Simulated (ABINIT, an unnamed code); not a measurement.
# BN (R3m): one start, several treatments of the self-energy, part 2 of 2

How much does the gap of BN (R3m) depend on the approximation to the self-energy?

ABINIT 10.8.3.22 (patched build); LDA and many-body steps on it, plane waves. Known limits of the many-body steps: not at the basis limit.

So far. Step 5 (G0W0, von der Linden-Horsch plasmon pole): Against G0W0 in ABINIT (6×6×6 mesh, 16 bands, screening to 114.3 eV, Godby-Needs plasmon pole), the gap moves by +0.028 eV. Step 6 (G0W0, Engel-Farid plasmon pole): Against G0W0 in ABINIT (6×6×6 mesh, 16 bands, screening to 114.3 eV, Godby-Needs plasmon pole), the gap moves by +0.022 eV.

### Step 7. One-shot COHSEX

This step: one-shot COHSEX on LDA, plane waves, norm-conserving pseudopotentials.

File run.abi:

```
acell 3*1.0 Angstrom
rprim 
  1.251121783212 0.722335498301 3.372934403305
  -1.251121783212 0.722335498301 3.372934403305
  -0.000000000000 -1.444670996678 3.372934403289
ntypat 2
znucl 5 7
natom 2
typat 1 2
xred 
  0.999671200000 0.999671200000 0.999671200000
  0.332761800000 0.332761800000 0.332761800000
pp_dirpath "pseudos"
pseudos "B.upf, N.upf"
ecut 36
ngkpt 6 6 6
nshiftk 1
shiftk 0 0 0
kptopt 1
chksymbreak 0
istwfk *1
occopt 1
irdwfk 1
optdriver 4
nband 16
gwcalctyp 7
ecutsigx 36
symsigma 1
nkptgw 3
kptgw 
  -0.3333333333 0.3333333333 0.0000000000
  0.5000000000 0.5000000000 0.0000000000
  0.0000000000 0.0000000000 0.0000000000
bdgw 
  3 6
  3 6
  3 7
ecuteps 4.2
irdscr 1
indata_prefix "in"
outdata_prefix "out"
tmpdata_prefix "tmp"
```

On the command line:

```console
abinit run.abi > log
```

Numbers of over 12 decimals in the logs are rounded to 6 here.

What it wrote:

```text
.Version 10.8.3.22 of ABINIT. v10.8.2 released Aug 2026.

 Symmetries : space group R3 m (#160); Bravais hR (rhombohedral)
[... echo of the input left out ...]
== DATASET  1 ==================================================================
-   mpi_nproc: 1, omp_nthreads: -1 (-1 if OMP is not activated)

--- !DatasetInfo
iteration_state: {dtset: 1, }
dimensions: {natom: 2, nkpt: 32, mband: 16, nsppol: 1, nspinor: 1, nspden: 1, mpw: 1289, }
cutoff_energies: {ecut:  36.0, pawecutdg:  -1.0, }
[...]
Band     E0 <VxcDFT>   SigX SigC(E0)      Z dSigC/dE  Sig(E)    E-E0       E
[...]
6  14.067 -14.384  -7.395  -6.119   1.000   0.000 -13.514   0.870  14.937
        7  14.067 -14.384  -7.395  -6.119   1.000   0.000 -13.514   0.870  14.937

== END DATASET(S) ==============================================================
================================================================================

 -outvars: echo values of variables after computation  --------
           etotal      0.0000000000E+00
            nband          16
             nkpt          32
          spgroup         160
 [... the other variables as echoed above ...]

 Calculation completed.
```

This step gave:

| Property | Result |
| --- | --- |
| quasiparticle gap on the points computed | 6.593 eV |
| starting gap on the mesh | 4.132 eV |
| k of the valence top | -0.3333, 0.3333, 0 |
| k of the conduction bottom | 0.5, 0.5, 0 |
| least direct quasiparticle gap on the computed points | 7.069 eV |

Against G0W0 in ABINIT (6×6×6 mesh, 16 bands, screening to 114.3 eV, Godby-Needs plasmon pole), the gap moves by +0.805 eV.

### Step 8. One-shot Hartree-Fock

This step: one-shot Hartree-Fock on LDA, plane waves, norm-conserving pseudopotentials.

run.abi, as its differences from that of step 7:

```diff
@@ -24,4 +24,4 @@
 optdriver 4
-nband 16
-gwcalctyp 7
+nband 8
+gwcalctyp 5
 ecutsigx 36
@@ -37,4 +37,4 @@
   3 7
-ecuteps 4.2
-irdscr 1
+ixc_sigma 40
+fftgw 31
 indata_prefix "in"
```

On the command line:

```console
abinit run.abi > log
```

What it wrote:

```text
.Version 10.8.3.22 of ABINIT. v10.8.2 released Aug 2026.

 Symmetries : space group R3 m (#160); Bravais hR (rhombohedral)
[... echo of the input left out ...]
== DATASET  1 ==================================================================
-   mpi_nproc: 1, omp_nthreads: -1 (-1 if OMP is not activated)

--- !DatasetInfo
iteration_state: {dtset: 1, }
dimensions: {natom: 2, nkpt: 32, mband: 8, nsppol: 1, nspinor: 1, nspden: 1, mpw: 1289, }
cutoff_energies: {ecut:  36.0, pawecutdg:  -1.0, }
[...]
Band     E0 <VxcDFT>   SigX SigC(E0)      Z dSigC/dE  Sig(E)    E-E0       E
[...]
6  14.067 -14.384  -7.395   0.000   1.000   0.000  -7.395   6.989  21.056
        7  14.067 -14.384  -7.395   0.000   1.000   0.000  -7.395   6.989  21.056

== END DATASET(S) ==============================================================
================================================================================

 -outvars: echo values of variables after computation  --------
           etotal      0.0000000000E+00
            nband           8
             nkpt          32
          spgroup         160
 [... the other variables as echoed above ...]

 Calculation completed.
```

This step gave:

| Quantity | Value |
| --- | --- |
| quasiparticle gap on the points computed | 12.63 eV |
| starting gap on the mesh | 4.132 eV |
| k of the valence top | -0.3333, 0.3333, 0 |
| k of the conduction bottom | 0.5, 0.5, 0 |
| least direct quasiparticle gap on the computed points | 13.53 eV |

Against G0W0 in ABINIT (6×6×6 mesh, 16 bands, screening to 114.3 eV, Godby-Needs plasmon pole), the gap moves by +6.841 eV.

### Step 9. Screening, 6×6×6 mesh, 16 bands, screening to 114.3 eV

This step: RPA screening on LDA, plane waves, norm-conserving pseudopotentials.

run.abi, as its differences from that of step 8:

```diff
@@ -23,18 +23,14 @@
 irdwfk 1
-optdriver 4
-nband 8
-gwcalctyp 5
-ecutsigx 36
-symsigma 1
-nkptgw 3
-kptgw 
-  -0.3333333333 0.3333333333 0.0000000000
-  0.5000000000 0.5000000000 0.0000000000
-  0.0000000000 0.0000000000 0.0000000000
-bdgw 
-  3 6
-  3 6
-  3 7
-ixc_sigma 40
-fftgw 31
+optdriver 3
+nband 16
+ecuteps 4.2
+inclvkb 2
+awtr 1
+symchi 1
+gwcalctyp 2
+nfreqre 16
+freqremax 40 eV
+nfreqim 8
+spmeth 1
+nomegasf 120
 indata_prefix "in"
```

On the command line:

```console
abinit run.abi > log
```

What it wrote:

```text
.Version 10.8.3.22 of ABINIT. v10.8.2 released Aug 2026.

 Symmetries : space group R3 m (#160); Bravais hR (rhombohedral)
[... echo of the input left out ...]
== DATASET  1 ==================================================================
-   mpi_nproc: 1, omp_nthreads: -1 (-1 if OMP is not activated)

--- !DatasetInfo
iteration_state: {dtset: 1, }
dimensions: {natom: 2, nkpt: 32, mband: 16, nsppol: 1, nspinor: 1, nspden: 1, mpw: 1289, }
cutoff_energies: {ecut:  36.0, pawecutdg:  -1.0, }
electrons: {nelect:   8.00000000E+00, charge:   0.00000000E+00, occopt:   1.00000000E+00, tsmear:   1.00000000E-02, }

 SCREENING: Calculation of the susceptibility and dielectric matrices

 Based on a program developped by R.W. Godby, V. Olevano, G. Onida, and L. Reining.
 Incorporated in ABINIT by V. Olevano, G.-M. Rignanese, and M. Torrent.
.Using double precision arithmetic ; gwpc =  8

[... cell and pseudopotentials left out ...]
--------------------------------------------------------------------------------

 ==== K-mesh for the wavefunctions ====
 Number of points in the irreducible wedge :    32
[... list of points left out ...]
 Together with  6 symmetry operations and time-reversal symmetry
 yields   216 points in the full Brillouin Zone.

 ==== Q-mesh for the screening function ====
 Number of points in the irreducible wedge :    32
[... list of points left out ...]
 Together with  6 symmetry operations and time-reversal symmetry
 yields   216 points in the full Brillouin Zone.

 setmesh: FFT mesh size selected  =    25x   25x   25
          total number of points  =        15625

 vcoul_init : cutoff-mode = AUXILIARY_FUNCTION
 q-points for optical limit:   1
     1)      0.000010    0.000020    0.000030

- screening: taking advantage of time-reversal symmetry
- Maximum band index for partially occupied states nbvw = 4
- Remaining bands to be divided among processors   nbcw = 12
- Number of bands treated by each node ~12

 Number of electrons calculated from density =    8.0000; Expected =    8.0000
 average of density, n =  0.064818
 r_s =    1.5443
 omega_plasma =   24.5586 [eV]

 calculating chi0 at frequencies [eV] :
  1    0.000000E+00    0.000000E+00
  2    2.666667E+00    0.000000E+00
  3    5.333333E+00    0.000000E+00
[...]
23    0.000000E+00    6.254646E+01
 24    0.000000E+00    8.806609E+01

--------------------------------------------------------------------------------
  q-point number  1        q = ( 0.000000, 0.000000, 0.000000) [r.l.u.]
--------------------------------------------------------------------------------
[... chi0 elements left out ...]
  [... further frequencies ...]

 No. of calculated frequencies >  15, stop printing
 For q-point:  0.000010 0.000020 0.000030
  dielectric constant =   3.8755
  dielectric constant without local fields =   4.2061

  Average fulfillment of the sum rule on Im[epsilon] for q-point    1 :     34.86  [%]
[... wings left out ...]
  q-point number  2        q = ( 0.166667, 0.000000, 0.000000) [r.l.u.]
--------------------------------------------------------------------------------
[... chi0 elements left out ...]
  [... further frequencies ...]

 No. of calculated frequencies >  15, stop printing
  Average fulfillment of the sum rule on Im[epsilon] for q-point    2 :     73.99  [%]

 [... 30 further q-points ...]
```

This step gave:

| Item | Value |
| --- | --- |
| ε∞ with local fields, on this mesh, along the program's q direction | 3.876 |
| the same without local fields | 4.206 |
| plasma frequency | 24.56 eV |
| plane waves in the screening matrix | 53 |

### Step 10. G0W0, contour deformation

This step: G0W0 on LDA, plane waves, norm-conserving pseudopotentials.

run.abi, as its differences from that of step 9:

```diff
@@ -23,14 +23,18 @@
 irdwfk 1
-optdriver 3
+optdriver 4
 nband 16
+gwcalctyp 2
+ecutsigx 36
+symsigma 1
+nkptgw 3
+kptgw 
+  -0.3333333333 0.3333333333 0.0000000000
+  0.5000000000 0.5000000000 0.0000000000
+  0.0000000000 0.0000000000 0.0000000000
+bdgw 
+  3 6
+  3 6
+  3 7
 ecuteps 4.2
-inclvkb 2
-awtr 1
-symchi 1
-gwcalctyp 2
-nfreqre 16
-freqremax 40 eV
-nfreqim 8
-spmeth 1
-nomegasf 120
+irdscr 1
 indata_prefix "in"
```

On the command line:

```console
abinit run.abi > log
```

What it wrote:

```text
.Version 10.8.3.22 of ABINIT. v10.8.2 released Aug 2026.

 Symmetries : space group R3 m (#160); Bravais hR (rhombohedral)
[... echo of the input left out ...]
== DATASET  1 ==================================================================
-   mpi_nproc: 1, omp_nthreads: -1 (-1 if OMP is not activated)

--- !DatasetInfo
iteration_state: {dtset: 1, }
dimensions: {natom: 2, nkpt: 32, mband: 16, nsppol: 1, nspinor: 1, nspden: 1, mpw: 1289, }
cutoff_energies: {ecut:  36.0, pawecutdg:  -1.0, }
[...]
Band     E0 <VxcDFT>   SigX SigC(E0)      Z dSigC/dE  Sig(E)    E-E0       E
[...]
7  14.067 -14.384  -7.395  -3.862   0.825  -0.212 -11.803   2.581  16.647
        7   0.000   0.000   0.000  -0.005   0.000   0.000  -0.004  -0.004  -0.004

== END DATASET(S) ==============================================================
================================================================================

 -outvars: echo values of variables after computation  --------
           etotal      0.0000000000E+00
            nband          16
             nkpt          32
          spgroup         160
 [... the other variables as echoed above ...]

 Calculation completed.
```

Numbers from this step:

* G0W0 gap on the points computed: 5.82 eV
* starting gap on the mesh: 4.132 eV
* k of the valence top: -0.3333, 0.3333, 0
* k of the conduction bottom: 0.5, 0.5, 0
* least direct G0W0 gap on the computed points: 6.355 eV

Against G0W0 in ABINIT (6×6×6 mesh, 16 bands, screening to 114.3 eV, Godby-Needs plasmon pole), the gap moves by +0.032 eV.

### Step 11. Side by side

| run | mesh | bands | screening cutoff (eV) | DFT gap (eV) | gap on the mesh (eV) | direct (eV) | ε∞ used |
| --- | --- | --- | --- | --- | --- | --- | --- |
| G0W0, Godby-Needs plasmon pole | 6×6×6 | 16 | 114.3 | 4.132 | 5.788 | 6.328 | 3.87 |
| G0W0, von der Linden-Horsch plasmon pole | 6×6×6 | 16 | 114.3 | 4.132 | 5.816 | 6.384 | 3.87 |
| G0W0, Engel-Farid plasmon pole | 6×6×6 | 16 | 114.3 | 4.132 | 5.810 | 6.354 | 3.87 |
| one-shot COHSEX | 6×6×6 | 16 | 114.3 | 4.132 | 6.593 | 7.069 | 3.87 |
| one-shot Hartree-Fock | 6×6×6 | - | - | 4.132 | 12.629 | 13.534 | - |
| G0W0, contour deformation | 6×6×6 | 16 | 114.3 | 4.132 | 5.820 | 6.355 | 3.88 |

### Step 12. What came out

```yaml
g0w0_godby_needs_plasmon_pole: 5.788 eV
g0w0_von_der_linden_horsch_plasmon_pole: 5.816 eV
g0w0_engel_farid_plasmon_pole: 5.810 eV
one_shot_cohsex: 6.593 eV
one_shot_hartree_fock: 12.629 eV
g0w0_contour_deformation: 5.820 eV
known_limits: not at the basis limit
```

What this shows: G0W0, von der Linden-Horsch plasmon pole: +0.028 eV against G0W0, Godby-Needs plasmon pole. G0W0, Engel-Farid plasmon pole: +0.022 eV against G0W0, Godby-Needs plasmon pole. One-shot COHSEX: +0.805 eV against G0W0, Godby-Needs plasmon pole. One-shot Hartree-Fock: +6.841 eV against G0W0, Godby-Needs plasmon pole. G0W0, contour deformation: +0.032 eV against G0W0, Godby-Needs plasmon pole. Bare exchange alone opens the gap to 12.63 eV; against G0W0, correlation takes back 6.84 eV. Static COHSEX lies above G0W0: it lacks the factor Z and overstates the Coulomb hole of the filled states. Bands and cutoff are finite, so the gap is not at the basis limit. The miss can reach some tenths of an eV and take either sign; the mesh is an error of its own. In the G0W0 runs levels were corrected at 3 k points alone, so a gap called «on the mesh» is the least over those, and an edge elsewhere would be missed. A denser mesh or path gives a starting gap of 4.08 eV: the GW mesh misses a band edge, so its gaps are not the fundamental one.

[Paths, hosts, dates, memory and timing lines, banners, echoed tables and standing remarks are left out of the program output.]

[Logs are printed without paths, hosts, clocks, repeated set-up lines and the standing remarks that a program may print on its own settings, such as how far it seeks lower states.]

[Runs of the session that timed out or met a known fault of the program may be left out.]

[Hosts, paths, dates, database ids (printed as entryN), source tags and the programs' standing remarks are cut or masked in the printed files.]

[G0W0 gaps are taken among the corrected bands and points alone; a level outside them can change the order at an edge.]

[Where the unnamed code stands beside ABINIT at settings called matched, ABINIT's density can come from a denser mesh and the files from another edition; pairs whose starting gaps differed by over 0.03 eV were left out, so agreement reads better than it is.]
